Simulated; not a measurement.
# LiVS2: which magnetic order is lowest, part 2 of 2

Wanted: the moments of LiVS2 and the energy of each order that was tried.

Plane-wave spin-polarised DFT; first run at PBEsol with U = 3.2 eV on V d; each input names its own settings.

So far, largest site moment (μB): step 2 (run 1 (ferro +)) 1.77; step 3 (order 2, typed as antiferro q=(0,1/2,1/2) +−) 1.70.

### 4. Order 3, typed as antiferro q=(0,0,1/2) +−

Level of this step: PBEsol with U = 3.2 eV on V d; plane-wave spin-polarised DFT, collinear, default PAW files, self-consistent single point.

A self-consistent run from these starting moments shows which magnetic state they lead to.

The shells start from the occupation matrices of the lowest run so far, in the hope that the orders share one orbital state.

The cell is doubled to 8 atoms to hold this order.

This run holds the same structure in another cell (b 6.761 → 3.380 Å, c 7.007 → 12.276 Å, α 61.2 → 90.0°, β 104.0 → 90.0°).

input.yaml

```yaml
crystal:
  lattice:
    - [3.3803, 0.0, 0.0]
    - [-1.69015, 2.9274256724, 0.0]
    - [0.0, 0.0, 12.2762]
  atoms:
    - { symbol: Li, position: [0.0, 0.0, 0.25] }
    - { symbol: Li, position: [0.0, 0.0, 0.75] }
    - { symbol: V, position: [0.0, 0.0, 0.0], spin: 2.0 }
    - { symbol: V, position: [0.0, 0.0, 0.5], spin: -2.0 }
    - { symbol: S, position: [0.3333333333, 0.6666666667, 0.1175] }
    - { symbol: S, position: [0.3333333333, 0.6666666667, 0.6175] }
    - { symbol: S, position: [0.6666666667, 0.3333333333, 0.3825] }
    - { symbol: S, position: [0.6666666667, 0.3333333333, 0.8825] }
magnetization:
  spin_polarized: true
kpoints:
  mp_grid: { grid: [10, 10, 3] }
hamiltonian:
  xc: pbesol
  hubbard:
    occupation_matrices:
      a1_more:
        matrix:
          - [0.1945, 0.0, -0.0911, 0.1501, 0.0]
          - [0.0, 0.6144, 0.0, 0.0, -0.2926]
          - [-0.0911, 0.0, 0.5833, -0.2738, 0.0]
          - [0.1501, 0.0, -0.2738, 0.698, 0.0]
          - [0.0, -0.2926, 0.0, 0.0, 0.7309]
      a1_less:
        matrix:
          - [0.1007, 0.0, -0.0073, -0.0083, 0.0]
          - [0.0, 0.2356, 0.0, 0.0, 0.0927]
          - [-0.0073, 0.0, 0.2135, 0.0875, 0.0]
          - [-0.0083, 0.0, 0.0875, 0.1247, 0.0]
          - [0.0, 0.0927, 0.0, 0.0, 0.1206]
    sites:
      - { site: 2, l: d, u_eff: 3.2, starting_ns: [{ spin: up, occupation_matrix: a1_more }, { spin: down, occupation_matrix: a1_less }] }
      - { site: 3, l: d, u_eff: 3.2, starting_ns: [{ spin: up, occupation_matrix: a1_less }, { spin: down, occupation_matrix: a1_more }] }
scf:
  occupations: { method: fermi_dirac, width: 0.1 }
  lower_state_search: "off"
checkpoint:
  write: ground.run
  compress: false
  write_wavefunctions: false
  write_every: 100000
```

On the command line:

```console
$ dft run input.yaml --threads 4 --pin off --max-ram 8192MiB --backend cpu --events-out ev --progress --plain --runs-dir out
```

Numbers of over 12 decimals in the logs are rounded to 6 here.

What it wrote:

```text
Warning: crystal.symmetry: narrowed to the stabiliser of the occupation matrices — unitary ops 12 → 4, anti-unitary 12 → 4; lowered by the specified shells (site 2, l: d), (site 3, l: d); largest admitted image defect 2.2e-16, smallest excluded 2.3e-1 — at a splitting's scale: the group the occupation matrices' own texture admits
[...]
Crystal: 8 atoms, lattice volume = 121.480 Å³
[...]
Free energy (F): -9720.316407 eV
[...]
Internal energy: -9720.312137 eV  (E = F + TS)
E sigma→0 (E₀):  -9720.314272 eV
Entropy (-TS):   -0.004271 eV (-0.534 meV/atom)
Fermi energy:    8.827284 eV
[...]
--- Specified on-site occupations, and those of the state reported ---
  electrons in the specified blocks: 7.2324 specified, 7.2248 found
[...]
Occupation matrices written to <dir>
[key lines of the parts left out:]
SCF converged after 18 iterations
Magnetization: 0.0000 μB (28.0000 up, 28.0000 down)
```

Elapsed: 13 s, on 4 threads of Intel Xeon Platinum 8259CL at 2.50GHz (Skylake/Cascade Lake), shared host; peak memory 1 GiB.

Site moment by atom:

```csv
atom,site moment (μB)
Li1,0.00
Li2,0.00
V3,1.76
V4,-1.76
S5,-0.04
S6,0.04
S7,0.04
S8,-0.04
```

The run ends antiferromagnetic, with moments up to 1.76 μB, 0.168 meV an atom above the first run in free energy.

### 5. Order 4, typed as antiferro q=(0,1/2,0) +−

A self-consistent run from these starting moments shows which magnetic state they lead to.

To compare like with like, the orbital state of the lowest run so far is carried over.

The cell is doubled to 8 atoms to hold this order.

This run holds the same structure in another cell (b 3.380 → 6.761 Å, c 12.276 → 6.138 Å).

input.yaml, the sections that differ from step 4:

```yaml
crystal:
  lattice:
    - [3.3803, 0.0, 0.0]
    - [-3.3803, 5.8548513448, 0.0]
    - [0.0, 0.0, 6.1381]
  atoms:
    - { symbol: Li, position: [0.0, 0.0, 0.5] }
    - { symbol: Li, position: [0.0, 0.5, 0.5] }
    - { symbol: V, position: [0.0, 0.0, 0.0], spin: 2.0 }
    - { symbol: V, position: [0.0, 0.5, 0.0], spin: -2.0 }
    - { symbol: S, position: [0.3333333333, 0.3333333334, 0.235] }
    - { symbol: S, position: [0.3333333333, 0.8333333333, 0.235] }
    - { symbol: S, position: [0.6666666667, 0.1666666666, 0.765] }
    - { symbol: S, position: [0.6666666667, 0.6666666666, 0.765] }
kpoints:
  mp_grid: { grid: [10, 5, 6] }
# magnetization, hamiltonian, scf, checkpoint: as in step 4
```

What it wrote:

```text
[...]
Crystal: 8 atoms, lattice volume = 121.480 Å³
Basis set: ecut = 420 eV, 2377 PW (Γ)
Bands: 38, of which v1, the nominal top of the filled ones, is band 28 counted from 1 (27 counted from 0)
Symmetry: 4 space group operations
[...]
k-points: 96 of 300
[...]
Starting moments: Σ|m| = 4 μB on 2 of 8 sites
[...]
Free energy (F): -9720.373861 eV
[...]
Internal energy: -9720.366105 eV  (E = F + TS)
E sigma→0 (E₀):  -9720.369983 eV
Entropy (-TS):   -0.007756 eV (-0.969 meV/atom)
Fermi energy:    8.715847 eV
[...]
--- Specified on-site occupations, and those of the state reported ---
  electrons in the specified blocks: 7.2324 specified, 7.2327 found
[...]
Occupation matrices written to <dir>
[key lines of the parts left out:]
SCF converged after 16 iterations
Magnetization: 0.0000 μB (28.0000 up, 28.0000 down)
```

Elapsed: 23 s, on 4 threads; peak memory 1.1 GiB.

The run ends antiferromagnetic, with moments up to 1.70 μB, 7.01 meV an atom below the first run in free energy.

### 6. Start 5: ferro +

The same order again, its shells started from the orbital state of the lowest run.

input.yaml

```yaml
crystal:
  lattice:
    - [3.3803, 0.0, 0.0]
    - [-1.69015, 2.9274256724, 0.0]
    - [0.0, 0.0, 6.1381]
  atoms:
    - { symbol: Li, position: [0.0, 0.0, 0.5] }
    - { symbol: V, position: [0.0, 0.0, 0.0], spin: 2.0 }
    - { symbol: S, position: [0.3333333333, 0.6666666667, 0.235] }
    - { symbol: S, position: [0.6666666667, 0.3333333333, 0.765] }
magnetization:
  spin_polarized: true
kpoints:
  mp_grid: { grid: [10, 10, 6] }
hamiltonian:
  xc: pbesol
  hubbard:
    occupation_matrices:
      a1_more:
        matrix:
          - [0.1945, 0.0, -0.0911, 0.1501, 0.0]
          - [0.0, 0.6144, 0.0, 0.0, -0.2926]
          - [-0.0911, 0.0, 0.5833, -0.2738, 0.0]
          - [0.1501, 0.0, -0.2738, 0.698, 0.0]
          - [0.0, -0.2926, 0.0, 0.0, 0.7309]
      a1_less:
        matrix:
          - [0.1007, 0.0, -0.0073, -0.0083, 0.0]
          - [0.0, 0.2356, 0.0, 0.0, 0.0927]
          - [-0.0073, 0.0, 0.2135, 0.0875, 0.0]
          - [-0.0083, 0.0, 0.0875, 0.1247, 0.0]
          - [0.0, 0.0927, 0.0, 0.0, 0.1206]
    sites:
      - { site: 1, l: d, u_eff: 3.2, starting_ns: [{ spin: up, occupation_matrix: a1_more }, { spin: down, occupation_matrix: a1_less }] }
scf:
  occupations: { method: fermi_dirac, width: 0.1 }
  lower_state_search: "off"
checkpoint:
  write: ground.run
  compress: false
  write_wavefunctions: false
  write_every: 100000
```

What it wrote:

```text
[...]
Crystal: 4 atoms, lattice volume = 60.740 Å³
Basis set: ecut = 420 eV, 1185 PW (Γ)
Bands: 19, of which v1, the nominal top of the filled ones, is band 14 counted from 1 (13 counted from 0)
Symmetry: 4 space group operations
k-points: 172 of 600
[...]
Starting moments: Σ|m| = 2 μB on 1 of 4 sites
[...]
Free energy (F): -4860.158874 eV
[...]
Internal energy: -4860.155960 eV  (E = F + TS)
E sigma→0 (E₀):  -4860.157417 eV
Entropy (-TS):   -0.002914 eV (-0.729 meV/atom)
Fermi energy:    8.783138 eV
[...]
--- Specified on-site occupations, and those of the state reported ---
  electrons in the specified blocks: 3.6162 specified, 3.6129 found
[...]
Occupation matrices written to <dir>
[key lines of the parts left out:]
SCF converged after 18 iterations
Magnetization: 2.0004 μB (15.0002 up, 12.9998 down)
```

The job ended after 11 s (4 threads; peak memory 0.71 GiB).

The run ends ferromagnetic, with moments up to 1.77 μB.

It ends on the same state as the earlier run of this order.

### 7. The states side by side

Lowest of the starts tried; no proof of the ground state. Ranking, by row:

```csv
typed order,final state,order kept,energy over the lowest (meV an atom),energy (meV a magnetic atom),largest moment (μB),net moment (μB a cell),atoms
"antiferro q=(0,1/2,1/2) +-",antiferromagnetic,yes,0,0,1.7,0,8
"antiferro q=(0,1/2,0) +-",antiferromagnetic,yes,0.083,0.333,1.701,0,8
ferro +,ferromagnetic,yes,7.097,28.39,1.767,2,4
"antiferro q=(0,0,1/2) +-",antiferromagnetic,yes,7.265,29.06,1.763,0,8
```

### 8. Against a Heisenberg model

Couplings from a run on the lowest state (constrained moments), the nearest shells, then any above a tenth of the largest J:

```csv
pair,distance (Å),mean J (meV),range within the shell (meV)
V–V,3.38,-1.66,5.2
V–V,5.85,-0.421,0.027
V–V,6.14,-0.143,0
V–V,6.76,-0.659,0.18
V–V,7.01,0.0755,0.037
V–V,8.48,-0.0251,0.057
V–V,8.94,-0.0210,0.055
V–V,9.13,0.00591,0.018
```

With E = −Σ J e·e over ordered pairs, summed pair by pair out to 11.71 Å, the orders cost (meV a magnetic atom):

```csv
typed order,self-consistent,from the couplings
"antiferro q=(0,1/2,1/2) +-",0.0,0.0
"antiferro q=(0,1/2,0) +-",0.3,0.4
ferro +,28.4,31.1
"antiferro q=(0,0,1/2) +-",29.1,32.0
```

### 9. Results

* lowest state found: antiferromagnetic (typed antiferro q=(0,1/2,1/2) +−)
* largest site moment in that state: 1.70 μB
* net moment a cell in that state: 0 μB
* next state: antiferromagnetic, 0.333 meV a magnetic atom higher

What this shows: Of the runs that finished, the antiferromagnetic state from the start «antiferro q=(0,1/2,1/2) +−» lies lowest, with moments up to 1.70 μB, 0.33 meV a magnetic atom below the next, another antiferromagnetic state. The two lowest states lie so close that the mesh, the functional or spin–orbit coupling could swap them. The moments on V change by no more than 4 % between the orders, so they keep their size. The couplings rank the orders as the self-consistent runs do; the largest miss is 2.91 meV, on an order at 29.1 meV. These are free energies at a smearing of 0.1 eV; extrapolated to zero width the step to the next state is 0.459 meV a magnetic atom.

Caveats: The k meshes of the cells are not all equivalent, which blurs small differences. Only 4 distinct collinear end states were compared; further patterns, canted and longer-period orders are not in the ranking. The cell is a database entry; whether it is the phase that this substance takes at low temperature was not checked, so the results belong to this structure alone. The program's own search for lower states was off in the run that this rests on.

[Logs and program files are shortened in this print: banners, set-up blocks, solver, clock and traceback lines can be left out without a mark of their own.]

[Logs are printed without paths, hosts, clocks, repeated set-up lines and the standing remarks that a program may print on its own settings, such as how far it seeks lower states.]

[Hosts, paths, dates, database ids (printed as entryN), source tags and the programs' standing remarks are cut or masked in the printed files.]

[Where a cell is said to come from a database of computed structures, the database is the Materials Project.]
